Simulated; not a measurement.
# Y2S3 (Pnma): Si_Y, q = +1, part 2 of 3

How does the lattice of Y2S3 (Pnma) respond to Si_Y at charge +1, and which states lie at the filling edge? The model is a cell of 60 host atoms with 1 Y taken out and 1 Si put in.

Plane-wave PAW DFT, PBEsol; relaxation and single points of a defect supercell at fixed charge in a uniform background.

So far: The starting structure; Relaxation, PBEsol.

### Step 2. Relaxation, PBEsol (continued)

Level of this step: plane-wave PAW DFT, PBEsol; relaxation of all atoms of a defect supercell at fixed charge in a uniform background.

The steps of the relaxation:

```csv
step,energy less that of the first step (eV),largest force component (eV/Å)
1,0.0000,1.0836
2,-0.9365,0.9475
3,-1.6623,1.0735
4,-2.0723,0.9150
5,-2.4958,0.7354
6,-2.6872,0.9027
7,-2.7885,0.3625
8,-2.8374,0.1762
9,-2.9061,0.3212
10,-2.9421,0.6421
11,-3.0671,0.2513
12,-3.0725,0.1750
13,-3.0865,0.1558
14,-3.0885,0.0394
15,-3.0891,0.0167
```

The atoms that moved most (Å, from the sites as typed, ahead of the random displacement, the mean shift of all atoms taken out):

```csv
atom,dx,dy,dz,length
Si27,0.635,-0.357,0.803,1.085
S39,0.207,-0.422,-0.392,0.612
S11,-0.267,0.389,0.322,0.571
S29,0.176,-0.037,0.145,0.230
Y3,0.085,-0.061,0.150,0.183
Y47,-0.018,-0.049,-0.161,0.169
Y25,-0.016,0.078,-0.136,0.158
S34,-0.098,0.106,-0.040,0.150
```

The largest force component ends at 0.0167 eV/Å, within the tolerance of 0.02 eV/Å. The energy fell by 3.09 eV, counted from the randomly displaced start.

Neighbours of Si27 at the end:

```csv
atom,distance (Å)
S19,2.155
S29,2.166
S39,2.175
S11,2.245
S31,3.358
S14,3.397
Y3,3.407
Y7,3.687
Y23,3.693
```

Among the atoms that came to bonding distance: S19–Si27 2.16 Å (from 2.80); S29–Si27 2.17 Å (from 2.81); S39–Si27 2.18 Å (from 2.80).

### Step 3. Single point on the relaxed structure

This run also reports how far each state near the gap is spread.

File qp1.point/input.yaml:

```yaml
crystal:
  checkpoint: "../qp1.relax.run"
  host: checkpoint
total_charge: 1
basis:
  ecutwfc: 420
  xc_grid: 2
hamiltonian:
  xc: pbesol
kpoints:
  mp_grid: { grid: [1, 1, 1], shift: [0.25, 0.25, 0.25] }
scf:
  occupations: { method: fixed }
  max_iter: 100
output:
  forces: true
  eigenvalues: true
  charged_corrections:
    epsilon: [8.76, 8.51, 9.09]
    static_epsilon: [17.61, 17.53, 18.94]
    defect_position: [0.308155, 0.416667, 0.504586]
  eigenstates: { localisation: true }
  populations: true
  band_densities: [{ bands: [v1, v1] }, { bands: [c1, c1] }]
  write_density: true
  write_potential: true
  volumetric_format: npy
checkpoint:
  read: "../qp1.relax.run"
  write: "../qp1.point.run"
  compress: false
  write_wavefunctions: false
  write_every: 100000
```

The run is started by

```sh
$ dft run input.yaml --threads 4 --pin off --max-ram 6594MiB --backend cpu --events-out ev --progress --plain --runs-dir out
```

Numbers of over 12 decimals in the logs are rounded to 6 here.

The program printed:

```text
[...]
crystal.checkpoint: the structure is that of <dir>, a `relax` run, at its step 15: its result, under pbesol at a charge of 1 e; 60 atoms read, 0 with a starting moment; crystal.structure_sha256 for this input is
[...]
Crystal: 60 atoms, lattice volume = 1244.843 Å³
Basis set: ecut = 420 eV, 24355 PW (Γ), exchange–correlation on 144×160×144 points (8 copies of the dense FFT grid, shifted against one another)
Bands: 296, of which v1, the nominal top of the filled ones, is band 236 counted from 1 (235 counted from 0)
Symmetry: 1 space group operations
[...]
k-points: 1
[...]
SCF iter   1: F=—  HF=-119898.649433 eV  |F-HF|=—  |Δ(HF+E_count)|=         —  Δρ=1.10e-6  dr2=2.44e-8  ethr=1.64e-11  ⟨swp⟩=3.0  Hψ=727  notcnv=0
[...]
SCF iter   2: F=-119898.649433 eV  HF=-119898.649433 eV  |F-HF|=1.38e-9  |Δ(HF+E_count)|=   1.25e-9  Δρ=6.55e-7  dr2=7.89e-9  ethr=5.18e-12  ⟨swp⟩=7.0  Hψ=1406  notcnv=0
SCF 1 converged in 2 iterations: F = -119898.649433 eV  dr2 = 7.89e-9
[...]
SCF converged after 2 iterations
Free energy (F): -119898.649433 eV
[...]
Internal energy: -119898.649433 eV  (E = F + TS)
E sigma→0 (E₀):  -119898.649433 eV
Fermi energy:    8.960034 eV
[...]
--- Forces (eV/Å), atoms counted from 1 ---
  atom   1  Y      0.00133335    -0.00019228     0.00235436
  atom   2  Y      0.00003235    -0.00088274    -0.00030284
  [... 8 atoms left out ...]
  atom  11  S      0.00159624    -0.00904307     0.00274760
  [... 2 atoms left out ...]
  atom  14  S     -0.00167040    -0.00080147    -0.00174952
  [... 4 atoms left out ...]
  atom  19  S      0.00309480     0.00465686    -0.00731689
  [... 1 atom left out ...]
  atom  21  Y     -0.00340590     0.00634589    -0.00698948
  [... 5 atoms left out ...]
  atom  27  Si    -0.00136830    -0.00308520    -0.00508831
  [... 1 atom left out ...]
  atom  29  S     -0.00780514     0.00141045    -0.00450520
  [... 1 atom left out ...]
  atom  31  S     -0.00138854     0.00012991    -0.00022679
  [... 2 atoms left out ...]
  atom  34  S      0.00225253    -0.00189187    -0.00221960
  [... 3 atoms left out ...]
  atom  38  S      0.00221745     0.00059888     0.00169258
  atom  39  S     -0.01666274    -0.00850901     0.00332017
  [... 21 atoms left out ...]
  max |Σ_I F_I| component: 2.22e-5 eV/Å
[...]
F Makov-Payne    = n/a  (the rows are of the electrons' constant alone; dft place-levels tells what screens the charge)
[...]
--- Band table (eV) ---
[...]
--- Löwdin populations: 60 sites ---
  site symbol       q [e]
     0      Y     10.4045
     1      Y     10.4015
  [... 8 atoms left out ...]
    10      S      6.2975
  [... 2 atoms left out ...]
    13      S      6.3566
  [... 4 atoms left out ...]
    18      S      6.2602
  [... 1 atom left out ...]
    20      Y     10.3991
  [... 5 atoms left out ...]
    26     Si      3.2733
  [... 1 atom left out ...]
    28      S      6.2044
  [... 1 atom left out ...]
    30      S      6.3406
  [... 2 atoms left out ...]
    33      S      6.3307
  [... 3 atoms left out ...]
    37      S      6.3430
    38      S      6.2921
  [... 21 atoms left out ...]
  spilling = 0.004242 (of n_electrons = 472.000000)
--- Band densities, each state counted as filled ---
  window                                       electrons  max residual (eV)  cut levels
  bands: [v1, v1]                               2.000000             1.0e-9           0
  bands: [c1, c1]                               2.000000             9.2e-5           0
```

It took 5.7 s on 4 threads of AMD EPYC 9R45, shared host; peak memory 2.1 GiB; 21 s of CPU time.

From eigenstates.tsv, first k-point; energies on the run's zero. The participation number counts the atoms that a state is spread over, of 60; bands count from 0.

```csv
spin,band,energy (eV),occupation,participation,largest share on,share
both,230,8.448,2.00,38.9,S38,0.06
both,231,8.473,2.00,32.4,S13,0.06
both,232,8.542,2.00,28.8,S34,0.10
both,233,8.631,2.00,38.3,S59,0.05
both,234,8.695,2.00,31.8,S38,0.06
both,235,8.960,2.00,31.2,S56,0.07
both,236,10.040,0.00,49.9,Si27,0.04
both,237,10.340,0.00,16.7,Si27,0.17
both,238,10.703,0.00,44.9,Y1,0.05
both,239,10.798,0.00,44.7,Y4,0.04
both,240,10.896,0.00,38.9,Y43,0.06
```

Under PBEsol at one point at (¼, ¼, ¼), the highest filled state is spread over 31 of 60 atoms, and the lowest empty one, 1.08 eV above it, is spread over 50 of 60 atoms.

Löwdin populations of the atoms near the centre, and their excess over far atoms of the same element, which can also hold differences between inequivalent host sites (the log counts sites from 0):

```csv
atom,distance from the centre (Å),electrons,excess
Si27,1.09,3.273,-
S39,2.21,6.292,-0.048
S11,2.23,6.298,-0.043
S19,2.79,6.260,-0.080
S14,2.87,6.357,0.016
S31,2.91,6.341,0.000
S34,2.96,6.331,-0.010
S29,3.04,6.204,-0.136
```

Smooth density of the highest filled band in the ac plane at fractional y = 0.417, through the centre, with atoms of Y and Si and S within 0.45 Å of it.

Values in units of 1e-2 Å⁻³, 13 rows by 16 columns, each cell a mean:
```
0.7 0.3 0.0 0.0 0.1 0.5 0.5 0.3 0.1 0.0 0.0 0.0 0.0 0.1 0.0 0.3
0.4 0.2 0.1 0.0 0.0 0.2 1.2 0.8 0.2 0.0 0.0 0.0 0.0 0.0 0.0 0.2
0.4 0.7 0.2 0.0 0.0 0.1 0.2 0.1 0.0 0.0 0.0 0.0 0.0 0.0 0.0 0.0
0.1 0.1 0.0 0.0 0.0 0.0 0.0 0.1 0.5 0.3 0.0 0.0 0.0 0.1 0.1 0.0
0.0 0.0 0.0 0.0 0.0 0.0 0.0 0.2 0.4 0.2 0.1 0.0 0.4 1.7 1.4 0.2
0.0 0.0 0.0 0.0 0.0 0.0 0.0 0.0 0.2 0.7 0.2 0.1 0.6 1.5 0.9 0.3
0.1 0.0 0.0 0.0 0.0 0.0 0.0 0.0 0.0 0.0 0.0 0.1 0.1 0.9 3.2 1.3
0.1 0.0 0.0 0.0 0.0 0.0 0.0 0.0 0.0 0.0 0.1 0.3 0.2 0.2 0.5 0.4
0.1 0.1 0.3 0.3 0.1 0.0 0.0 0.0 0.0 0.0 0.2 0.5 0.6 0.2 0.1 0.2
0.4 0.3 2.1 2.9 0.4 0.0 0.0 0.0 0.0 0.1 0.6 0.9 0.5 0.2 0.1 0.2
0.0 0.2 1.2 1.0 1.5 0.5 0.1 0.0 0.2 0.1 0.2 0.3 0.2 0.0 0.0 0.0
0.0 0.0 0.1 1.2 1.5 0.3 0.1 0.1 0.1 0.0 0.0 0.0 0.0 0.0 0.0 0.0
0.0 0.0 0.1 0.2 0.1 0.5 0.8 0.2 0.0 0.0 0.0 0.0 0.0 0.0 0.0 0.0
```
Columns run along a (10.5 Å), rows up along c (10.3 Å). Atoms in or near the plane, at fractional coordinates: Y at (0.49, 0.19), Y at (0.00, 0.32), Si at (0.37, 0.58), Y at (0.81, 0.00), S at (0.56, 0.64), S at (0.05, 0.87), S at (0.38, 0.94), S at (0.87, 0.56), S at (0.73, 0.30), S at (0.22, 0.19).

Smooth density of the lowest empty band in the ac plane at fractional y = 0.417, through the centre, with atoms of Y and Si and S within 0.45 Å of it.

Values in units of 1e-2 Å⁻³, 13 rows by 16 columns, each cell a mean:
```
0.1 0.1 0.2 0.2 0.2 0.3 0.2 0.1 0.1 0.1 0.1 0.3 0.6 0.3 0.1 0.0
0.1 0.1 0.1 0.0 0.0 0.2 0.3 0.1 0.1 0.1 0.1 0.2 0.3 0.2 0.0 0.0
0.2 0.2 0.0 0.0 0.0 0.0 0.0 0.1 0.2 0.1 0.0 0.0 0.1 0.1 0.0 0.1
0.2 0.1 0.0 0.0 0.1 0.1 0.2 0.2 0.2 0.1 0.1 0.0 0.0 0.0 0.0 0.1
0.1 0.1 0.0 0.0 0.1 0.1 0.1 0.1 0.2 0.2 0.2 0.0 0.0 0.1 0.1 0.1
0.1 0.0 0.0 0.2 1.3 2.0 1.1 0.3 0.1 0.3 0.2 0.1 0.2 0.3 0.1 0.2
0.1 0.1 0.1 0.3 1.3 2.7 1.7 0.2 0.1 0.3 0.4 0.4 0.3 0.6 0.3 0.1
0.3 0.3 0.2 0.2 0.3 0.3 0.1 0.1 0.1 0.1 0.2 0.3 0.2 0.0 0.0 0.1
0.2 0.2 0.2 0.2 0.1 0.1 0.1 0.3 0.1 0.0 0.1 0.3 0.3 0.1 0.0 0.1
0.1 0.0 0.1 0.4 0.3 0.1 0.2 0.5 0.1 0.0 0.3 0.7 0.3 0.1 0.3 0.5
0.1 0.0 0.1 0.1 0.1 0.0 0.1 0.2 0.2 0.1 0.1 0.3 0.3 0.2 0.3 0.3
0.1 0.0 0.0 0.1 0.0 0.0 0.1 0.2 0.5 0.4 0.2 0.2 0.2 0.4 0.4 0.3
0.0 0.0 0.1 0.1 0.2 0.5 0.5 0.2 0.2 0.2 0.2 0.2 0.1 0.4 0.4 0.1
```
Columns run along a (10.5 Å), rows up along c (10.3 Å). Atoms in or near the plane, at fractional coordinates: Y at (0.49, 0.19), Y at (0.00, 0.32), Si at (0.37, 0.58), Y at (0.81, 0.00), S at (0.56, 0.64), S at (0.05, 0.87), S at (0.38, 0.94), S at (0.87, 0.56), S at (0.73, 0.30), S at (0.22, 0.19).

Valence density in the ac plane at fractional y = 0.417, through the centre, with atoms of Y and Si and S within 0.45 Å of it. It is the smooth field of the valence electrons, not physical close to the nuclei.

Ten even steps from '_' (0.0 e/Å³) to '@' (3.6 e/Å³), each cell a mean:
```
......____________::::..::::..______________--%%@@%%==..____
::::::::..________::::..::::..______________..--==--..____..
::..::::..________..::::::::..__________________________..::
::..::::..____________....________________________________::
::::::..__________________________________________________..
__....______________________________________________________
______________________________..::::..______________________
____________________________..::::::::..____________________
__________________....____..::--....::..__________..::::..__
__________________..______..::::::::::..________::::::::::..
____________________________..........________..::::__::::..
________________________________________________::::::--::__
__________________________________________________........__
__________________________________________________________..
++--..__________________________________........________::==
@@##::________________________________..::::::::..____..**@@
@@%%--________________________________..::....::::____::**@@
##==..__..::::::..________::====::____..::::::::..____..--**
..______..--::::--..____::##@@@@**..____..::::..__________..
________..::....--..____--%%@@@@**..________________________
________..::::::::..____..==##**--__________________________
__________........________......______________..::..________
______________________....__________________::**%%**::______
__________________..::::::..______________..==@@@@@@++..____
```
Columns run along a (10.5 Å), rows up along c (10.3 Å). Atoms in or near the plane, at fractional coordinates: Y at (0.49, 0.19), Y at (0.00, 0.32), Si at (0.37, 0.58), Y at (0.81, 0.00), S at (0.56, 0.64), S at (0.05, 0.87), S at (0.38, 0.94), S at (0.87, 0.56), S at (0.73, 0.30), S at (0.22, 0.19).

### Step 4. A faulty input

The same state is set up once more, with less care.

File qp1.try0/input.yaml:

```yaml
crystal:
  lattice:
    - [10.5385497, 0.0, 0.0]
    - [0.0, 11.48603221, 0.0]
    - [0.0, 0.0, 10.2840407]
  atoms:
    - { symbol: "Y", position: [0.48892069, 0.07869585, 0.17989487] }
    - { symbol: "Y", position: [0.98601707, 0.08551905, 0.3145974] }
    - { symbol: "Y", position: [0.51913909, 0.24492098, 0.82779514] }
    - { symbol: "Y", position: [0.00643818, 0.25215252, 0.68459212] }
    - { symbol: "Y", position: [0.69401941, 0.24837833, 0.49573208] }
    - { symbol: "Y", position: [0.19131309, 0.2531129, 0.00736991] }
    - { symbol: "Y", position: [0.30205433, 0.07987437, 0.49551265] }
    - { symbol: "Y", position: [0.80896936, 0.08398949, 0.99713822] }
    - { symbol: S, position: [0.54323466, 0.08500838, 0.62446732] }
    - { symbol: S, position: [0.04988725, 0.08660715, 0.86890188] }
    - { symbol: S, position: [0.42983296, 0.28409446, 0.40572523] }
    - { symbol: S, position: [0.95450666, 0.25074035, 0.12705098] }
    - { symbol: S, position: [0.620502, 0.25101656, 0.0667663] }
    - { symbol: S, position: [0.11553883, 0.24539907, 0.44772984] }
    - { symbol: S, position: [0.3768421, 0.08196336, 0.94056013] }
    - { symbol: S, position: [0.87510513, 0.0835703, 0.55662567] }
    - { symbol: S, position: [0.72070202, 0.08522649, 0.30190925] }
    - { symbol: S, position: [0.2318676, 0.08617863, 0.20141141] }
    - { symbol: S, position: [0.28533425, 0.24947, 0.69761784] }
    - { symbol: S, position: [0.77317084, 0.25057433, 0.80695892] }
    - { symbol: "Y", position: [0.48501554, 0.42321498, 0.19172458] }
    - { symbol: "Y", position: [0.99608616, 0.41804375, 0.31855134] }
    - { symbol: "Y", position: [0.51681446, 0.58531287, 0.81751424] }
    - { symbol: "Y", position: [0.00601292, 0.58162916, 0.680084] }
    - { symbol: "Y", position: [0.69221322, 0.59038209, 0.48433661] }
    - { symbol: "Y", position: [0.18870074, 0.58249788, 0.01099481] }
    - { symbol: Si, position: [0.36777437, 0.38577901, 0.58093727] }
    - { symbol: "Y", position: [0.80923405, 0.41817451, 1.00243974] }
    - { symbol: S, position: [0.56267939, 0.41369056, 0.64001074] }
    - { symbol: S, position: [0.04830604, 0.41861764, 0.8700286] }
    - { symbol: S, position: [0.45835822, 0.59075399, 0.36745953] }
    - { symbol: S, position: [0.95273789, 0.58481632, 0.12751016] }
    - { symbol: S, position: [0.62297917, 0.58464928, 0.05695616] }
    - { symbol: S, position: [0.11134452, 0.59278838, 0.44063164] }
    - { symbol: S, position: [0.38285259, 0.41739122, 0.94427042] }
    - { symbol: S, position: [0.87464491, 0.41710046, 0.55622468] }
    - { symbol: S, position: [0.72761109, 0.41531075, 0.30136919] }
    - { symbol: S, position: [0.22346601, 0.41774182, 0.19233576] }
    - { symbol: S, position: [0.29184427, 0.54679972, 0.66058367] }
    - { symbol: S, position: [0.77345772, 0.58318066, 0.80241821] }
    - { symbol: "Y", position: [0.48917646, 0.7505983, 0.18098753] }
    - { symbol: "Y", position: [0.98467488, 0.75404064, 0.3124442] }
    - { symbol: "Y", position: [0.50798908, 0.915318, 0.80744022] }
    - { symbol: "Y", position: [0.0089863, 0.91662051, 0.68445256] }
    - { symbol: "Y", position: [0.69008584, 0.91819708, 0.49804987] }
    - { symbol: "Y", position: [0.19157184, 0.91717958, 0.00069283] }
    - { symbol: "Y", position: [0.30574578, 0.74599233, 0.487152] }
    - { symbol: "Y", position: [0.80933145, 0.75061852, 0.99508693] }
    - { symbol: S, position: [0.54266861, 0.74787813, 0.62313971] }
    - { symbol: S, position: [0.05070696, 0.74657835, 0.86731846] }
    - { symbol: S, position: [0.45410538, 0.91909605, 0.3707241] }
    - { symbol: S, position: [0.95492553, 0.91963601, 0.12089063] }
    - { symbol: S, position: [0.6177305, 0.91847306, 0.05051829] }
    - { symbol: S, position: [0.11638755, 0.91791662, 0.44167852] }
    - { symbol: S, position: [0.37458925, 0.74519208, 0.93519841] }
    - { symbol: S, position: [0.87398511, 0.75282037, 0.55561785] }
    - { symbol: S, position: [0.72774614, 0.75659661, 0.29583193] }
    - { symbol: S, position: [0.22862948, 0.75494503, 0.19763237] }
    - { symbol: S, position: [0.27046403, 0.91395807, 0.6913056] }
    - { symbol: S, position: [0.77104302, 0.91754487, 0.80100881] }
  host:
    repeats: [1, 3, 1]
    atoms:
      - { symbol: "Y", position: [0.48953918, 0.25, 0.18703628] }
      - { symbol: "Y", position: [0.98953918, 0.25, 0.31296372] }
      # ... 18 more atoms of the perfect host
total_charge: 1
basis:
  ecutwfc: 420
  xc_grid: 2
hamiltonian:
  xc: pbesol
kpoints:
  mp_grid: { grid: [1, 1, 1], shift: [0.25, 0.25, 0.25] }
scf:
  occupations: { method: fermi_dirac, width: 0.3 }
  n_extra_bands: 0
  max_iter: 80
output:
  forces: true
  eigenvalues: true
  charged_corrections:
    epsilon: [8.76, 8.51, 9.09]
    static_epsilon: [17.61, 17.53, 18.94]
    defect_position: [0.308155, 0.416667, 0.504586]
```

The program printed:

```text
Error: inconsistent input (scf.n_extra_bands, scf.occupations.method): n_bands = 236 leaves no empty band above the 236 bands per channel that the deck's 472 electrons occupy, and the occupations search for the Fermi level (a smearing at a finite width, or [...]
```

Wall time 0.06 s (4 threads); peak memory 0.11 GiB.

The input was rejected at the start.

The program's message: “Error: inconsistent input (scf.n_extra_bands, scf.occupations.method): n_bands = 236 leaves no empty band above the 236 bands per channel that the deck's 472 electrons occupy, and the occupations sear …”

The fault put into the input: too few bands.

What was changed: scf.n_extra_bands = 0 and scf.occupations = {"method": "fermi_dirac", "width": 0.3} (was {"method": "fixed"}).

(Part 2 of 3 ends here.)

[Logs are printed without paths, hosts, clocks, repeated set-up lines and the standing remarks that a program may print on its own settings, such as how far it seeks lower states.]

[Hosts, paths, dates, database ids (printed as entryN), source tags and the programs' standing remarks are cut or masked in the printed files.]

[A defect's name tells the site on which it was built; relaxed atoms can leave that site.]

[For some hosts the program warned that the k-mesh of the response run may be too coarse for force constants and the static dielectric constant; such warnings are not shown here.]
